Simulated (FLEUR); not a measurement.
**NaFeO2: which magnetic order is lowest**

A self-consistent run ends on one state, which hangs on the start. Several orders of NaFeO2 are started in FLEUR and their energies compared.

Program: FLEUR MaX-R8.1. Level of theory: LDA (VWN) with U = 5.4 eV, J = 0.9 eV on Fe d; all-electron FLAPW, Dirac cores, scalar-relativistic bands. Results are calculated unless marked as measured.

## (1) Starting point

Symmetry: R-3m, No. 166, trigonal system. The conventional cell has a = 3.018 Å, b = 3.018 Å, c = 16.011 Å, α = 90.00°, β = 90.00°, γ = 120.00°. Nearest to Na lie 6 O at 2.35 Å. Nearest to Fe lie 6 O at 2.06 Å. Nearest to O lie 3 Fe at 2.06 Å and 3 Na at 2.35 Å. Farther neighbours and most contacts between anions are not listed.

Coordinates:

```cif
data_structure
_symmetry_space_group_name_H-M 'P 1'
_symmetry_Int_Tables_number 1
_cell_length_a 5.6143
_cell_length_b 5.6143
_cell_length_c 5.6143
_cell_angle_alpha 31.183
_cell_angle_beta 31.183
_cell_angle_gamma 31.183
_cell_volume 42.10
loop_
_atom_site_label
_atom_site_type_symbol
_atom_site_fract_x
_atom_site_fract_y
_atom_site_fract_z
_atom_site_occupancy
Na1 Na 0.00000 0.00000 0.00000 1
Fe2 Fe 0.50000 0.50000 0.50000 1
O3 O 0.76514 0.76514 0.76514 1
O4 O 0.23486 0.23486 0.23486 1
```

The cell comes from a database of computed structures and need not be the stable phase.

## (2) Start 1: ferro +

The parallel start comes first: it shows whether parallel moments hold. The U counters the self-interaction that shrinks the moments of a localised shell.

inpgen writes inp.xml from crystal.txt; cutoffs, mixing, functional, smearing and local orbitals are then set in the file. The k list default-1 (kpts.xml, not shown) is a Γ-centred 8×8×8 mesh; where the ranks do not divide the number of points, some are split in two of half the weight.

Input file inp.xml:

```
<?xml version="1.0" encoding="UTF-8" standalone="no"?>
<fleurInput fleurInputVersion="0.39">
   <comment>
      NaFeO2
   </comment>
   <calculationSetup>
      <cutoffs Kmax="4.38" Gmax="13.1" GmaxXC="13.1" numbands="0"/>
      <scfLoop itmax="130" minDistance="0.0001" maxIterBroyd="15" imix="Anderson" alpha="0.05" precondParam="0.0" spinf="2.0" sdNocoIR="T"/>
      <coreElectrons ctail="T" frcor="F" kcrel="0" coretail_lmax="0"/>
      <xcFunctional name="vwn" relativisticCorrections="F"/>
      <magnetism jspins="2"/>
      <soc l_soc="F" theta="0.0" phi="0.0" spav="F"/>
      <expertModes spex="0" secvar="F"/>
      <geometryOptimization l_f="F" forcealpha="1.0" forcemix="BFGS" epsdisp="0.00001" epsforce="0.00001"/>
      <ldaU l_linMix="F" mixParam="0.05" spinf="1.0"/>
   </calculationSetup>
   <cell>
      <bzIntegration valenceElectrons="37.0" mode="hist" fermiSmearingEnergy="0.00183747">
         <kPointListSelection listName="default-1"/>
         <xi:include xmlns:xi="http://www.w3.org/2001/XInclude" href="kpts.xml"> </xi:include>
      </bzIntegration>
      <xi:include xmlns:xi="http://www.w3.org/2001/XInclude" href="sym.xml"> </xi:include>
      <bulkLattice scale="1.0">
         <bravaisMatrix>
            <row-1>    2.8516023809385609     1.6463734022510983    10.0855717271345586</row-1>
            <row-2>   -2.8516023809385609     1.6463734022510983    10.0855717271345586</row-2>
            <row-3>    0.0000000000000000    -3.2927468045021966    10.0855717271345586</row-3>
         </bravaisMatrix>
      </bulkLattice>
   </cell>
   <atomSpecies>
      <species name="Sodium (Na)" element="Na" atomicNumber="11">
         <mtSphere radius="2.8" gridPoints="925" logIncrement="0.012"/>
         <atomicCutoffs lmax="10" lnonsphr="8"/>
         <electronConfig flipSpins="F">
            <coreConfig>(1s1/2)</coreConfig>
            <valenceConfig>(2s1/2) (2p1/2) (2p3/2) (3s1/2)</valenceConfig>
            <stateOccupation state="(3s1/2)" spinUp="0.500000" spinDown="0.500000"/>
         </electronConfig>
         <energyParameters s="3" p="3" d="3" f="4"/>
         <lo type="SCLO" l="0" n="2" eDeriv="0"/>
         <lo type="SCLO" l="1" n="2" eDeriv="0"/>
      </species>
      <species name="Iron (Fe) 4.000" element="Fe" atomicNumber="26">
         <mtSphere radius="2.42" gridPoints="801" logIncrement="0.015"/>
         <atomicCutoffs lmax="10" lnonsphr="8"/>
         <electronConfig flipSpins="F">
            <coreConfig>(1s1/2) (2s1/2) (2p1/2) (2p3/2)</coreConfig>
            <valenceConfig>(3s1/2) (3p1/2) (3p3/2) (4s1/2) (3d3/2) (3d5/2)</valenceConfig>
            <stateOccupation state="(3d3/2)" spinUp="2.0" spinDown="0.4"/>
            <stateOccupation state="(3d5/2)" spinUp="3.0" spinDown="0.6"/>
         </electronConfig>
         <energyParameters s="4" p="4" d="3" f="4"/>
         <ldaU l="2" U="5.4" J="0.9" l_amf="F"/>
         <lo type="SCLO" l="0" n="3" eDeriv="0"/>
         <lo type="SCLO" l="1" n="3" eDeriv="0"/>
      </species>
      <species name="Oxygen (O)" element="O" atomicNumber="8">
         <mtSphere radius="1.37" gridPoints="453" logIncrement="0.023"/>
         <atomicCutoffs lmax="6" lnonsphr="4"/>
         <electronConfig flipSpins="F">
            <coreConfig>(1s1/2)</coreConfig>
            <valenceConfig>(2s1/2) (2p1/2) (2p3/2)</valenceConfig>
            <stateOccupation state="(2p1/2)" spinUp="0.666667" spinDown="0.666667"/>
            <stateOccupation state="(2p3/2)" spinUp="1.333333" spinDown="1.333333"/>
         </electronConfig>
         <energyParameters s="2" p="2" d="3" f="4"/>
      </species>
   </atomSpecies>
   <atomGroups>
      <atomGroup species="Sodium (Na)">
         <relPos label="                   1">.0000000000 .0000000000 .0000000000</relPos>
         <force calculate="T" relaxXYZ="TTT"/>
      </atomGroup>
      <atomGroup species="Iron (Fe) 4.000">
         <relPos label="                   2">1.000/2.000 1.000/2.000 1.000/2.000</relPos>
         <force calculate="T" relaxXYZ="TTT"/>
      </atomGroup>
      <atomGroup species="Oxygen (O)">
         <relPos label="                   3">-.2348611600 -.2348611600 -.2348611600</relPos>
         <relPos label="                   4">.2348611600 .2348611600 .2348611600</relPos>
         <force calculate="T" relaxXYZ="TTT"/>
      </atomGroup>
   </atomGroups>
   <output dos="F" band="F" slice="F">
      <bandDOS minEnergy="-.5*Htr" maxEnergy="0.5*Htr" sigma="0.015" storeEVData="T"/>
      <plotting iplot="0" polar="F">
         <plot TwoD="T" vec1="  1.0  0.0  0.0" vec2="  0.0  1.0  0.0" vec3="  0.0  0.0  1.0" zero="  0.0  0.0  0.0" file="plot"/>
      </plotting>
      <moessbauerParams electricFieldGradient="F" isomerShift="F" coreHyperfine="F" valenceHyperfine="F"/>
   </output>
</fleurInput>
```

Input file crystal.txt:

```
NaFeO2
&input film=F cartesian=F /
1.50900299457  0.87122328512  5.33705471700
-1.50900299457  0.87122328512  5.33705471700
0.00000000000  -1.74244657024  5.33705471700
1.8897261246
1.0 1.0 1.0

4
11 0.00000000000  0.00000000000  0.00000000000
26 0.50000000000  0.50000000000  0.50000000000 : 4.000
8 0.76513884000  0.76513884000  0.76513884000
8 0.23486116000  0.23486116000  0.23486116000

&kpt div1=8 div2=8 div3=8 gamma=T /
```

Launch:

```bash
OMP_NUM_THREADS=1 inpgen -f crystal.txt > inpgen.log  # inp.xml is then edited as shown
OMP_NUM_THREADS=1 mpirun -n 4 fleur_MPI > fleur.log
```

Log:

```text
Welcome to FLEUR        (www.flapw.de)
      MaX-Release 8.1          (www.max-centre.eu)

 ========== k-point set info ==========
 Selected k-point list: default-1
 k-point list type: mesh
 0 x 0 x 0
 Number of k points: 68

 ------------Calculation Setup---------------------------
 Number of MPI-tasks      :            4
 Number of PE/node        :            4
 Number of OMP-threads    :            1
 k-points in parallel     :            4
 pe's per k-point         :            1
 No of k-point loops      :           17
 Eigenvalue solver        :       lapack
 Number of basis functions:          435
 Approximate size of matrices (H+S) per k-point:         0.003 GB
 --------------------------------------------------------
 no density matrix found ... skipping LDA+U
 Reset of history
 Iteration:     1   Distance:      29.01587444 me/bohr^3
 Iteration:     2   Distance:      25.08808114 me/bohr^3
 Iteration:     3   Distance:      20.92218609 me/bohr^3
 Iteration:     4   Distance:      11.70856832 me/bohr^3
 Iteration:     5   Distance:      11.87633709 me/bohr^3
 Iteration:     6   Distance:       3.61137801 me/bohr^3
 Iteration:     7   Distance:       2.83120945 me/bohr^3
 Iteration:     8   Distance:       2.73826572 me/bohr^3
 Iteration:     9   Distance:       0.84547444 me/bohr^3
 Iteration:    10   Distance:       0.51911002 me/bohr^3
 Iteration:    11   Distance:       0.12124834 me/bohr^3
 Iteration:    12   Distance:       0.10792141 me/bohr^3
 Iteration:    13   Distance:       0.02139088 me/bohr^3
 Iteration:    14   Distance:       0.02496091 me/bohr^3
 Iteration:    15   Distance:       0.00534868 me/bohr^3
 Iteration:    16   Distance:       0.00288570 me/bohr^3
 Iteration:    17   Distance:       0.00252429 me/bohr^3
 Iteration:    18   Distance:       0.00133738 me/bohr^3
 Iteration:    19   Distance:       0.00078380 me/bohr^3
 Iteration:    20   Distance:       0.00020841 me/bohr^3
 Iteration:    21   Distance:       0.00007570 me/bohr^3

 ********************************************************************
 Run finished successfully
 Stop message:
   all done
 ********************************************************************

--- out.xml (last complete iteration) ---
<iteration numberForCurrentRun="   21" overallNumber="   21">
         [... left out ...]
         <bandgap value="1.4258076801" units="eV"/>
         <sumValenceSingleParticleEnergies value="-17.6805168261" units="Htr"/>
         <FermiEnergy value="0.3756513379" units="Htr"/>
         <valenceDensity>
            <mtCharges spin="1">
               <mtCharge atomType="1" total="4.4505357" s="1.1085957" p="3.1544885" d="0.1150192" f="0.0462743"/>
               <mtCharge atomType="2" total="9.5603600" s="1.2052323" p="3.2721205" d="4.9954449" f="0.0616825"/>
               <mtCharge atomType="3" total="2.3148331" s="0.6830911" p="1.6289921" d="0.0023847" f="0.0003029"/>
            </mtCharges>
            <mtCharges spin="2">
               <mtCharge atomType="1" total="4.4092940" s="1.0977773" p="3.1415252" d="0.1072182" f="0.0406841"/>
               <mtCharge atomType="2" total="5.3278731" s="1.1809695" p="3.2497901" d="0.8194772" f="0.0562380"/>
               <mtCharge atomType="3" total="2.0392056" s="0.6666118" p="1.3712756" d="0.0012142" f="0.0000812"/>
            </mtCharges>
            <spinDependentCharge spin="1" total="21.0000000" interstitial="2.3594381" mtSpheres="18.6405619"/>
            <spinDependentCharge spin="2" total="16.0000000" interstitial="2.1844216" mtSpheres="13.8155784"/>
            <totalCharge value="37.0000000000"/>
         </valenceDensity>
         [... left out ...]
         <allElectronCharges>
            <spinDependentCharge spin="1" total="29.0000000" interstitial="2.3594396" mtSpheres="26.6405604"/>
            <spinDependentCharge spin="2" total="24.0000000" interstitial="2.1844230" mtSpheres="21.8155770"/>
            <totalCharge value="52.9999999980"/>
         </allElectronCharges>
         <magneticMomentsInMTSpheres units="muBohr">
            <globalMagMoment atomType="1" vec="0.00000   0.00000   0.04124"/>
            <localMagMoment atomType="1" vec="0.00000   0.00000   0.04124"/>
            <globalMagMoment atomType="2" vec="0.00000   0.00000   4.23249"/>
            <localMagMoment atomType="2" vec="0.00000   0.00000   4.23249"/>
            <globalMagMoment atomType="3" vec="0.00000   0.00000   0.27563"/>
            <localMagMoment atomType="3" vec="0.00000   0.00000   0.27563"/>
         </magneticMomentsInMTSpheres>
         <moessbauerParams unitsHFF="kG" unitsIS="e/bohr^3" unitsEFG="Htr/bohr^2">
         </moessbauerParams>
         <totalEnergy value="    -1581.9027811961" units="Htr">
            <sumOfEigenvalues value="     -885.3594762269">
               <coreElectrons value="-867.6789594008"/>
               <valenceElectrons value="-17.6805168261"/>
            </sumOfEigenvalues>
            <densityCoulombPotentialIntegral value="-2372.3629932918"/>
            <densityEffectivePotentialIntegral value="-2482.7607827454"/>
            <chargeDenXCDenIntegral value="-83.5083373728"/>
            <FockExchangeEnergyValence value="0.0000000000"/>
            <FockExchangeEnergyCore value="0.0000000000"/>
            <atomTypeDependentContributions atomType="1">
               <electronNucleiInteractionDifferentMTs value="195.2323497580"/>
               <MadelungTerm value="-3.0580077800"/>
            </atomTypeDependentContributions>
            <atomTypeDependentContributions atomType="2">
               <electronNucleiInteractionDifferentMTs value="1517.5067901366"/>
               <MadelungTerm value="-11.1956079202"/>
            </atomTypeDependentContributions>
            <atomTypeDependentContributions atomType="3">
               <electronNucleiInteractionDifferentMTs value="171.1680769553"/>
               <MadelungTerm value="-11.8833509350"/>
            </atomTypeDependentContributions>
            <dftUCorrection value="-0.4299297890"/>
            <tkbTimesEntropy value="0.0000000000"/>
            <freeEnergy value="-1581.9027811961"/>
            <extrapolationTo0K value="-1581.9027811961"/>
         </totalEnergy>
         <ldaUDensityMatrix>
            <densityMatrixFor spin="1" atomType="2" uIndex="1" l="2" U="5.40000000" J="0.90000000">
               (+0.99887,+0.00000) (+0.00000,+0.00000) (+0.00000,+0.00000) (+0.00000,-0.02445) (+0.00000,+0.00000)
               (+0.00000,+0.00000) (+1.00965,+0.00000) (+0.00000,+0.00000) (+0.00000,+0.00000) (+0.00000,+0.02445)
               (+0.00000,+0.00000) (+0.00000,+0.00000) (+0.97840,+0.00000) (+0.00000,+0.00000) (+0.00000,+0.00000)
               (+0.00000,+0.02445) (+0.00000,+0.00000) (+0.00000,+0.00000) (+1.00965,+0.00000) (+0.00000,+0.00000)
               (+0.00000,+0.00000) (+0.00000,-0.02445) (+0.00000,+0.00000) (+0.00000,+0.00000) (+0.99887,+0.00000)
            </densityMatrixFor>
            <densityMatrixFor spin="2" atomType="2" uIndex="1" l="2" U="5.40000000" J="0.90000000">
               (+0.15927,+0.00000) (+0.00000,+0.00000) (+0.00000,+0.00000) (+0.00000,-0.11221) (+0.00000,+0.00000)
               (+0.00000,+0.00000) (+0.21568,+0.00000) (+0.00000,+0.00000) (+0.00000,+0.00000) (+0.00000,+0.11221)
               (+0.00000,+0.00000) (+0.00000,+0.00000) (+0.06957,+0.00000) (+0.00000,+0.00000) (+0.00000,+0.00000)
               (+0.00000,+0.11221) (+0.00000,+0.00000) (+0.00000,+0.00000) (+0.21568,+0.00000) (+0.00000,+0.00000)
               (+0.00000,+0.00000) (+0.00000,-0.11221) (+0.00000,+0.00000) (+0.00000,+0.00000) (+0.15927,+0.00000)
            </densityMatrixFor>
         </ldaUDensityMatrix>
         <ldaUDensityMatrixConvergence>
            <distance spin="1" distance="0.000000"/>
            <distance spin="2" distance="0.000000"/>
         </ldaUDensityMatrixConvergence>
         <densityConvergence units="me/bohr^3">
            <chargeDensity spin="1" distance="0.0000577130"/>
            <chargeDensity spin="2" distance="0.0000413987"/>
            <overallChargeDensity distance="0.0000757047"/>
            <spinDensity distance="0.0000660157"/>
         </densityConvergence>
      </iteration>
```

Wall time 78 s (4 MPI ranks of Arm Neoverse V1, shared host); peak memory 0.34 GiB.

Spin moment in the muffin-tin sphere by atom:

```
atom  spin moment in the muffin-tin sphere (μB)
 Na1                                       0.04
 Fe2                                       4.23
  O3                                       0.28
  O4                                       0.28
```

Read from the output:

- free energy: -43045.7676 eV
- program's band gap on this mesh (in a metal only a level spacing): 1.426 eV
- magnetization: 5 μB
- final state: ferromagnetic

After 21 cycles the largest moment stands at 4.23 μB.

(Part 1 of 3 ends here.)

[Logs and program files are shortened in this print: banners, set-up blocks, solver, clock and traceback lines can be left out without a mark of their own.]

[Logs are printed without paths, hosts, clocks, repeated set-up lines and the standing remarks that a program may print on its own settings, such as how far it seeks lower states.]

[Hosts, paths, dates, database ids (printed as entryN), source tags and the programs' standing remarks are cut or masked in the printed files.]

[Where a cell is said to come from a database of computed structures, the database is the Materials Project.]
